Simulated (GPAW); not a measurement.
# Cost against accuracy in the optics of CaCu2S2

Settings are changed, step by step, from a base run on CaCu2S2.

Calculated with GPAW 26.7.0; DFT, PBE, plane-wave PAW (GPAW data sets), scalar-relativistic, RPA, optical limit.

## Step 1: The starting structure

The structure is trigonal, space group P-3m1 (No. 164). The conventional cell has a = 3.940 Å, b = 3.940 Å, c = 6.523 Å, α = 90.00°, β = 90.00°, γ = 120.00°. Nearest to Cu lie 4 S at 2.41 Å. Nearest to Ca lie 6 S at 2.81 Å. Nearest to S lie 4 Cu at 2.41 Å and 3 Ca at 2.81 Å. Farther neighbours and most contacts between anions are not listed.

## Step 2: Ground state

The self-consistent density comes first; it also tells whether there is a gap, which decides the occupations and the need for a Drude term.

This step: DFT, PBE, plane-wave PAW (GPAW data sets), scalar-relativistic, ground state (GPAW 26.7.0).

gs.py reads:

```python
from ase import Atoms
from ase.dft.bandgap import bandgap
from gpaw import GPAW, PW, FermiDirac

atoms = Atoms(['Cu', 'Cu', 'Ca', 'S', 'S'],
              cell=[[3.939999960600, 0.000000000000, 0.000000000000],
                    [-1.969999980300, 3.412140056800, 0.000000000000],
                    [0.000000000000, 0.000000000000, 6.523000000000]],
              scaled_positions=[[0.666666666700, 0.333333333300, 0.623510000000],
                                [0.333333333300, 0.666666666700, 0.376490000000],
                                [0.000000000000, 0.000000000000, 0.000000000000],
                                [0.666666666700, 0.333333333300, 0.253700000000],
                                [0.333333333300, 0.666666666700, 0.746300000000]],
              pbc=[True, True, True])
atoms.calc = GPAW(mode=PW(500), xc='PBE', kpts={'size': (9, 9, 4), 'gamma': True},
                  occupations=FermiDirac(0.05), maxiter=150, txt='gs.txt')
print('energy (eV)', atoms.get_potential_energy())
print('Fermi level (eV)', atoms.calc.get_fermi_level())
print('valence electrons', atoms.calc.get_number_of_electrons())
print('gap (eV)', bandgap(atoms.calc, output=None)[0])
print('direct gap (eV)', bandgap(atoms.calc, direct=True, output=None)[0])
atoms.calc.write('gs.gpw')
```

Run with:

```sh
$ OMP_NUM_THREADS=1 python gs.py
```

Numbers of over 12 decimals in the logs are rounded to 6 here.

The program printed:

```text
__  _  _
 | _ |_)|_||  |
 |__||  | ||/\| - 26.7.0

Versions:
  Python: 3.12.14
  ASE:    3.29.0
  Numpy:  2.5.5
  Scipy:  1.18.1
  Libxc:  7.0.0

Input parameters:
  mode=PW(ecut=500.0),
  kpts=MonkhorstPack(size=(9, 9, 4), gamma=True),
  maxiter=150,
  occupations=Occupations(name='fermi-dirac', width=0.05, fixmagmom=False),
  xc=XC(name='PBE')

Diagonalizing LCAO Hamiltonian
Converting LCAO to pw mode

         S
[...]
|         14 |         4.665 |     2.000 |
|         15 |         4.852 |     2.000 |
[...]
|         29 |        12.663 |     0.000 |
|         30 |        12.663 |     0.000 |

Gap: 1.088 eV
Transition (v -> c):
  (s=0, k=0, n=21, [0.00, 0.00, 0.00]) -> (s=0, k=0, n=22, [0.00, 0.00, 0.00])
No difference between direct/indirect transitions

--- standard output ---
energy (eV) -22.221715
Fermi level (eV) 7.126193
valence electrons 44.0
gap (eV) 1.087699
direct gap (eV) 1.087699
[key lines of the parts left out:]
Converged in 10 steps
Free energy:     -22.221715
dipole moment: (-6.500387, -11.259001, -21.523872)  # |e|*Ang
```

Run time: 54 s. Hardware: 1 thread of Arm Neoverse V2, shared host; peak memory 0.22 GiB.

This step gave:

- energy: -22.22 eV
- Fermi energy: 7.126 eV
- gap on the k-mesh: 1.088 eV
- direct gap on the mesh: 1.088 eV
- electrons: 44

There is a gap, 1.09 eV on this mesh (points off the mesh can give less), so no carriers' term is needed.

## Step 3: Bands for the response

At the fixed density, many empty bands are solved on the mesh of the response, since the spectrum sums over them.

This step: DFT, PBE, plane-wave PAW (GPAW data sets), scalar-relativistic, bands at fixed density (GPAW 26.7.0).

nscf.py reads:

```python
from ase.dft.bandgap import bandgap
from gpaw import GPAW, FermiDirac

calc = GPAW('gs.gpw').fixed_density(kpts={'size': (9, 9, 5), 'gamma': True}, nbands=91, convergence={'bands': 85},
                                    occupations=FermiDirac(0.001), txt='nscf.txt')
print('gap (eV)', bandgap(calc, output=None)[0])
print('direct gap (eV)', bandgap(calc, direct=True, output=None)[0])
print('top band over the Fermi level (eV)', min(calc.get_eigenvalues(kpt=k)[84] for k in range(len(calc.get_ibz_k_points()))) - calc.get_fermi_level())
calc.write('full.gpw', mode='all')
```

Run with:

```sh
$ OMP_NUM_THREADS=1 python nscf.py
```

The program printed:

```text
Diagonalizing LCAO Hamiltonian
Converting LCAO to pw mode
convergence criteria:
- Maximum integral of absolute [eigenst]ate change: 4e-08 eV^2 / valence electron
maximum number of iterations: 150

SCF iterations
|iter     |      energy | eigst |  dens |
|iter:   1||             | +3.71 |       |
|iter:   2||             | +2.49 |       |
|iter:   3||             | +1.51 |       |
[...]
|iter:  17||             | -6.89 |       |
|iter:  18||             | -7.17 |       |
|iter:  19||             | -7.42c|       |
SCF steps: 19
  __  _  _
 | _ |_)|_||  |
 |__||  | ||/\| - 26.7.0

Versions:
  Python: 3.12.14
  ASE:    3.29.0
  Numpy:  2.5.5
  Scipy:  1.18.1
  Libxc:  7.0.0

Input parameters:
  mode=PW(ecut=500.0),
  convergence={'bands': 85},
  gpts=array([21, 21, 35]),
  kpts=MonkhorstPack(size=(9, 9, 5), gamma=True),
  maxiter=150,
  nbands=91,
  occupations=Occupations(name='fermi-dirac', width=0.001, fixmagmom=False),
  parallel={},
  xc=XC(name='PBE')

--- standard output ---
gap (eV) 1.087699
direct gap (eV) 1.087699
top band over the Fermi level (eV) 36.444322
```

It took 5 min on 1 thread; peak memory 0.36 GiB.

## Step 4: Dielectric function, RPA

Local fields let the induced charge screen the field inside the cell, which as a rule lowers ε, most along directions where the density is uneven.

This step: DFT, PBE, plane-wave PAW (GPAW data sets), scalar-relativistic, RPA, optical limit (GPAW 26.7.0).

df.py reads:

```python
from gpaw.response.df import DielectricFunction

df = DielectricFunction('full.gpw', frequencies={'type': 'nonlinear', 'domega0': 0.03, 'omega2': 8},
                        ecut=50,
                        eta=0.15,
                        nbands=85,
                        txt='df.txt')
for direction in ['x', 'z']:
    df.get_dielectric_function(xc='RPA', direction=direction, filename=f'df_{direction}.csv')
```

Run with:

```sh
$ OMP_NUM_THREADS=1 python df.py
```

The program printed:

```text
Using integrator: PointIntegrator
NonLinearFrequencyDescriptor(from 0.000 to 81.130 eV, 521 points)
Nonperiodic BCs:  [False False False]
Using integrator: PointIntegrator
NonLinearFrequencyDescriptor(from 0.000 to 81.130 eV, 521 points)
Nonperiodic BCs:  [False False False]

Calculating chi0 body with:
    Ground state adapter containing:
    Number of spins: 1
    Number of kpoints: 405
    Number of irreducible kpoints: 50
    Number of completely occupied states: 22
    Number of partially occupied states: 22

    Linear response parametrization:
    q_c: [0.0, 0.0, 0.0]
[...]
Calculating chi0 optical extensions with:
    Ground state adapter containing:
    Number of spins: 1
    Number of kpoints: 405
    Number of irreducible kpoints: 50
    Number of completely occupied states: 22
    Number of partially occupied states: 22

    Linear response parametrization:
    Number of frequency points: 521
    Planewave cutoff: 50.0
    Number of bands: 85
    Number of planewaves: 67
    Broadening (eta): 0.15
Integrating chi0 head and wings.

Symmetries of q_c:
    Direct symmetries (Uq -> q): 12
    Indirect symmetries (TUq -> q): 0
In total 12 allowed symmetries.

50 groups of equivalent kpoints. 87.654321% reduction.

Integral kind: spectral function wings
```

Wall time 44 s (1 thread); peak memory 0.39 GiB.

This step gave:

- electronic dielectric constant ε∞, mean over x, y and z (by symmetry where fewer were run): 8.031

The Im ε has structure finer than the step of the table below, so its rows give means over 0.5 eV, whole bins alone (the curve runs from 0 to 14.0 eV). Peaks (eV: height): E ∥ x 3.59: 8.62, 6.93: 6.74; E ∥ z 3.14: 9.88, 7.04: 6.80.

Sum at mesh points, not converged in k; values under the direct gap are tails of Lorentzian lines. Im ε against photon energy; means over each step:

```
photon energy (eV)  E ∥ x  E ∥ z
               0.5  0.138  0.109
               1.0  0.736  0.521
               1.5   1.18   1.35
               2.0   2.24   1.81
               2.5   4.46   3.86
               3.0   6.61   8.73
               3.5   7.88   8.19
               4.0   6.96   6.76
               4.5   6.51   6.41
               5.0   5.51   5.84
               5.5   4.74   5.20
               6.0   5.71   5.18
               6.5   6.53   5.31
               7.0   6.65   6.46
               7.5   5.35   5.04
               8.0   5.32   4.70
               8.5   4.86   4.63
               9.0   4.41   3.82
               9.5   3.06   3.33
              10.0   2.22   2.37
              10.5   1.96   2.09
              11.0   1.69   1.80
              11.5   1.67   1.87
              12.0   1.63   1.75
              12.5   1.48   1.60
              13.0   1.28   1.49
              13.5   1.10   1.24
```

## Step 5: Scissors of 0.4 eV

The gap is opened by hand; the transitions move up and the static response falls.

df.py, as its differences from that of step 4:

```diff
@@ -6,2 +6,3 @@
                         nbands=85,
+                        eshift=0.4,
                         txt='df.txt')
```

Run with:

```sh
$ OMP_NUM_THREADS=1 python df.py
```

The program printed:

```text
Using integrator: PointIntegrator
NonLinearFrequencyDescriptor(from 0.000 to 81.130 eV, 521 points)
Nonperiodic BCs:  [False False False]
Using integrator: PointIntegrator
NonLinearFrequencyDescriptor(from 0.000 to 81.130 eV, 521 points)
Nonperiodic BCs:  [False False False]

Calculating chi0 body with:
    Ground state adapter containing:
    Number of spins: 1
    Number of kpoints: 405
    Number of irreducible kpoints: 50
    Number of completely occupied states: 22
    Number of partially occupied states: 22

    Linear response parametrization:
    q_c: [0.0, 0.0, 0.0]
[...]
Calculating chi0 optical extensions with:
    Ground state adapter containing:
    Number of spins: 1
    Number of kpoints: 405
    Number of irreducible kpoints: 50
    Number of completely occupied states: 22
    Number of partially occupied states: 22

    Linear response parametrization:
    Number of frequency points: 521
    Planewave cutoff: 50.0
    Number of bands: 85
    Number of planewaves: 67
    Broadening (eta): 0.15
Integrating chi0 head and wings.

Symmetries of q_c:
    Direct symmetries (Uq -> q): 12
    Indirect symmetries (TUq -> q): 0
In total 12 allowed symmetries.

50 groups of equivalent kpoints. 87.654321% reduction.

Integral kind: spectral function wings
```

Wall time 44 s (1 thread); peak memory 0.39 GiB.

Numbers from this step:

* electronic dielectric constant ε∞, mean over x, y and z (by symmetry where fewer were run): 7.404
* main peak of Im epsilon, first axis: 4.011 eV

The runs together, line E ∥ x. Table of Im ε, E ∥ x by photon energy; read off at these points:

```
photon energy (eV)  base run  scissors of 0.4 eV
             0.000         0                   0
             0.250    0.0543              0.0318
             0.500     0.126              0.0679
             0.750     0.273               0.116
             1.000     0.858               0.198
             1.250     0.773               0.431
             1.500     0.944                1.12
             1.750      2.16               0.718
             2.000      2.18                1.45
             2.250      2.90                1.94
             2.500      4.53                2.39
             2.750      5.90                3.29
             3.000      6.59                5.41
             3.250      7.01                6.54
             3.500      8.02                6.72
             3.594      8.62                6.88
             3.750      7.94                7.31
             4.000      6.66                8.61
             4.250      6.62                7.42
             4.500      6.47                6.66
             4.750      6.39                6.53
             5.000      5.51                6.55
             5.250      4.68                6.09
             5.500      4.72                5.10
             5.750      5.15                4.60
             6.000      5.67                4.77
             6.250      6.16                5.46
             6.500      6.63                5.96
             6.750      6.69                6.37
             6.930      6.74                6.65
             7.000      6.74                6.65
             7.250      6.15                6.73
             7.323      5.70                6.75
             7.500      5.07                6.71
             7.750      5.38                5.56
             8.000      5.37                5.16
             8.250      5.11                5.45
             8.500      4.79                5.23
             8.750      4.75                5.02
             9.000      4.48                4.74
             9.250      3.79                4.69
             9.500      2.99                4.30
             9.750      2.53                3.45
            10.000      2.18                2.79
            10.250      2.05                2.36
            10.500      1.97                2.14
            10.750      1.85                2.02
            11.000      1.65                1.94
            11.250      1.64                1.80
            11.500      1.69                1.62
            11.750      1.65                1.68
            12.000      1.64                1.68
            12.250      1.59                1.64
            12.500      1.49                1.64
            12.750      1.33                1.56
            13.000      1.28                1.43
            13.250      1.22                1.31
            13.500      1.07                1.28
            13.750      1.05                1.15
```

ε∞ goes from 8.03 to 7.40, at about the same cost with the bands' step included (this step alone took 44 s, against 44 s).

## Step 6: Scissors of 0.8 eV

A scissors shift moves all empty bands up rigidly, as a cheap stand-in for the quasiparticle correction.

df.py, as its differences from that of step 5:

```diff
@@ -6,3 +6,3 @@
                         nbands=85,
-                        eshift=0.4,
+                        eshift=0.8,
                         txt='df.txt')
```

Run with:

```sh
$ OMP_NUM_THREADS=1 python df.py
```

The program printed:

```text
Using integrator: PointIntegrator
NonLinearFrequencyDescriptor(from 0.000 to 81.130 eV, 521 points)
Nonperiodic BCs:  [False False False]
Using integrator: PointIntegrator
NonLinearFrequencyDescriptor(from 0.000 to 81.130 eV, 521 points)
Nonperiodic BCs:  [False False False]

Calculating chi0 body with:
    Ground state adapter containing:
    Number of spins: 1
    Number of kpoints: 405
    Number of irreducible kpoints: 50
    Number of completely occupied states: 22
    Number of partially occupied states: 22

    Linear response parametrization:
    q_c: [0.0, 0.0, 0.0]
[...]
Calculating chi0 optical extensions with:
    Ground state adapter containing:
    Number of spins: 1
    Number of kpoints: 405
    Number of irreducible kpoints: 50
    Number of completely occupied states: 22
    Number of partially occupied states: 22

    Linear response parametrization:
    Number of frequency points: 521
    Planewave cutoff: 50.0
    Number of bands: 85
    Number of planewaves: 67
    Broadening (eta): 0.15
Integrating chi0 head and wings.

Symmetries of q_c:
    Direct symmetries (Uq -> q): 12
    Indirect symmetries (TUq -> q): 0
In total 12 allowed symmetries.

50 groups of equivalent kpoints. 87.654321% reduction.

Integral kind: spectral function wings
```

Elapsed: 44 s, on 1 thread; peak memory 0.39 GiB.

Numbers from this step:

| Property | Result |
| --- | --- |
| electronic dielectric constant ε∞, mean over x, y and z (by symmetry where fewer were run) | 6.904 |
| main peak of Im epsilon, first axis | 4.411 eV |

The runs together, line E ∥ x. The Im ε, E ∥ x by photon energy; read off at these points:

```
photon energy (eV)  base run  scissors of 0.8 eV
              0.00         0                   0
              0.50     0.126              0.0444
              1.00     0.858               0.107
              1.50     0.944               0.274
              2.00      2.18               0.918
              2.50      4.53                2.10
              3.00      6.59                2.70
              3.50      8.02                5.74
              3.59      8.61                6.19
              4.00      6.66                6.91
              4.42      6.47                8.64
              4.50      6.47                8.28
              5.00      5.51                6.70
              5.50      4.72                6.51
              6.00      5.67                4.80
              6.50      6.63                4.97
              6.93      6.74                6.04
              7.00      6.74                6.13
              7.50      5.07                6.70
              7.73      5.36                6.76
              8.00      5.37                6.43
              8.50      4.79                5.33
              9.00      4.48                5.16
              9.50      2.99                4.77
             10.00      2.18                4.00
             10.50      1.97                2.63
             11.00      1.65                2.10
             11.50      1.69                1.89
             12.00      1.64                1.63
             12.50      1.49                1.67
             13.00      1.28                1.62
             13.50      1.07                1.38
```

ε∞ goes from 8.03 to 6.90, at about the same cost with the bands' step included (this step alone took 44 s, against 44 s).

## Step 7: Scissors of 1.2 eV

df.py, as its differences from that of step 6:

```diff
@@ -6,3 +6,3 @@
                         nbands=85,
-                        eshift=0.8,
+                        eshift=1.2,
                         txt='df.txt')
```

Run with:

```sh
$ OMP_NUM_THREADS=1 python df.py
```

The program printed:

```text
Using integrator: PointIntegrator
NonLinearFrequencyDescriptor(from 0.000 to 81.130 eV, 521 points)
Nonperiodic BCs:  [False False False]
Using integrator: PointIntegrator
NonLinearFrequencyDescriptor(from 0.000 to 81.130 eV, 521 points)
Nonperiodic BCs:  [False False False]

Calculating chi0 body with:
    Ground state adapter containing:
    Number of spins: 1
    Number of kpoints: 405
    Number of irreducible kpoints: 50
    Number of completely occupied states: 22
    Number of partially occupied states: 22

    Linear response parametrization:
    q_c: [0.0, 0.0, 0.0]
[...]
Calculating chi0 optical extensions with:
    Ground state adapter containing:
    Number of spins: 1
    Number of kpoints: 405
    Number of irreducible kpoints: 50
    Number of completely occupied states: 22
    Number of partially occupied states: 22

    Linear response parametrization:
    Number of frequency points: 521
    Planewave cutoff: 50.0
    Number of bands: 85
    Number of planewaves: 67
    Broadening (eta): 0.15
Integrating chi0 head and wings.

Symmetries of q_c:
    Direct symmetries (Uq -> q): 12
    Indirect symmetries (TUq -> q): 0
In total 12 allowed symmetries.

50 groups of equivalent kpoints. 87.654321% reduction.

Integral kind: spectral function wings
```

It took 44 s on 1 thread; peak memory 0.39 GiB.

Read-outs, printed or worked out from the files:

```
electronic dielectric constant ε∞, mean over x, y and z (by symmetry where fewer were run) : 6.493
main peak of Im epsilon, first axis                                                        : 4.811 eV
```

The runs together, line E ∥ x. Table of Im ε, E ∥ x by photon energy; read off at these points:

| photon energy (eV) | base run | scissors of 1.2 eV |
| --- | --- | --- |
| 0.00 | 0 | 0 |
| 0.50 | 0.126 | 0.0317 |
| 1.00 | 0.858 | 0.0713 |
| 1.50 | 0.944 | 0.138 |
| 2.00 | 2.18 | 0.381 |
| 2.50 | 4.53 | 0.750 |
| 3.00 | 6.59 | 2.08 |
| 3.50 | 8.02 | 3.11 |
| 3.59 | 8.61 | 3.51 |
| 4.00 | 6.66 | 6.26 |
| 4.50 | 6.47 | 7.20 |
| 4.79 | 6.27 | 8.64 |
| 5.00 | 5.51 | 7.70 |
| 5.50 | 4.72 | 6.60 |
| 6.00 | 5.67 | 6.27 |
| 6.50 | 6.63 | 4.63 |
| 6.93 | 6.74 | 5.09 |
| 7.00 | 6.74 | 5.35 |
| 7.50 | 5.07 | 6.26 |
| 8.00 | 5.37 | 6.74 |
| 8.09 | 5.23 | 6.77 |
| 8.50 | 4.79 | 5.87 |
| 9.00 | 4.48 | 5.45 |
| 9.50 | 2.99 | 5.10 |
| 10.00 | 2.18 | 4.76 |
| 10.50 | 1.97 | 3.64 |
| 11.00 | 1.65 | 2.47 |
| 11.50 | 1.69 | 2.05 |
| 12.00 | 1.64 | 1.84 |
| 12.50 | 1.49 | 1.67 |
| 13.00 | 1.28 | 1.66 |
| 13.50 | 1.07 | 1.60 |

ε∞ goes from 8.03 to 6.49, at about the same cost with the bands' step included (this step alone took 44 s, against 44 s).

(Part 1 of 2 ends here.)

[Machine, clock and banner lines and Python warnings are left out of the logs.]

[Logs are printed without paths, hosts, clocks, repeated set-up lines and the standing remarks that a program may print on its own settings, such as how far it seeks lower states.]

[Hosts, paths, dates, database ids (printed as entryN), source tags and the programs' standing remarks are cut or masked in the printed files.]
